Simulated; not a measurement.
# LiMg (P4/mmm): vibrational entropy S against temperature, fitted and tested on a withheld row

System: LiMg (P4/mmm), 1 Li and 1 Mg in the cell. Cell as run: a = 3.414, b = 3.414, c = 3.413 Å, angles 90.0, 90.0, 90.0°, 2 atoms. From the study “Lattice dynamics of LiMg (P4/mmm)”.

Method: DFT PBEsol, scalar-relativistic, plane waves, PAW. Settings shared by all rows: cutoff 420 eV, 12×12×12 k-mesh, 4×4×4 q-mesh, Methfessel-Paxton occupations, smearing width 0.15 eV. The program's warnings: eigensolver not converged. The phonon runs are without spin polarisation, although the cell has an odd electron count. A phonon run warned that its eigensolver left some bands unconverged in a pass. These are harmonic frequencies at zero temperature: anharmonic shifts, linewidths and thermal expansion are left out.

Harmonic thermodynamic functions per atom, from the density of states. Interpolated from a 4×4×4 q mesh.

Results; the value marked ? is withheld:

| temperature (K) | vibrational entropy S (J/mol-atom/K) |
| --- | --- |
| 0 | 0.00 |
| 50 | 1.79 |
| 100 | 7.49 |
| 200 | 18.87 |
| 300 | 27.52 |
| 400 | 34.15 |
| 500 | ? |
| 600 | 43.85 |
| 700 | 47.61 |
| 800 | 50.88 |
| 900 | 53.78 |
| 1000 | 56.38 |

**Question.** Choose a law, fit it, and give the withheld vibrational entropy S (temperature = 500 K).

**Law.** At high temperature the harmonic entropy is S = 3R [ln(T/θ₀) + 1] + b/T², with kθ₀ the geometric mean of ħω, so S − 3R ln T is a straight line in 1/T² (3R = 24.943 J/(mol K), T in K). Only rows from 300 K up are used. In symbols, S − 3R ln T = c0 + c1 (10⁴/T²), with vibrational entropy S in J/mol-atom/K.

**Fit.** Least squares on 7 rows: the means are 0.0371096 for 10⁴/T² and -115.604 for S − 3R ln T; the sums about the means are Sxx = 0.00829651 and Sxy = 0.0963455. So c1 = Sxy/Sxx = 11.6128 and c0 = -115.604 − c1 × 0.0371096 = -116.035.

| temperature (K) | 10⁴/T² | S − 3R ln T | computed | fit | computed − fit |
| --- | --- | --- | --- | --- | --- |
| 300 | 0.11111 | -114.7517 | 27.52 | 27.527 | -0.007 |
| 400 | 0.0625 | -115.2975 | 34.15 | 34.138 | 0.012 |
| 600 | 0.027778 | -115.7112 | 43.85 | 43.849 | 0.001 |
| 700 | 0.020408 | -115.7962 | 47.61 | 47.608 | 0.002 |
| 800 | 0.015625 | -115.8569 | 50.88 | 50.883 | -0.003 |
| 900 | 0.012346 | -115.8949 | 53.78 | 53.783 | -0.003 |
| 1000 | 0.01 | -115.9229 | 56.38 | 56.384 | -0.004 |

The intercept is 3R (1 − ln θ₀), so θ₀ = exp(1 − c0/3R) = 285 K, or 198 cm⁻¹.

**Prediction.** At temperature = 500 K, 10⁴/T² = 0.04, the fit gives S − 3R ln T = -115.5705, so the law predicts 39.443 J/mol-atom/K. The computed value is 39.45 J/mol-atom/K, within one unit of its last digit of the prediction. The row lies between fitted rows, so this is an interpolation.

Run time: 4.3 min on 4 threads of Arm Neoverse V2, shared host (DFPT phonons, PBEsol, LiMg, 2 atoms, k-mesh 12×12×12, cutoff 420 eV, q-mesh 4×4×4).

[Hosts, paths, dates, database ids (printed as entryN), source tags and the programs' standing remarks are cut or masked in the printed files.]
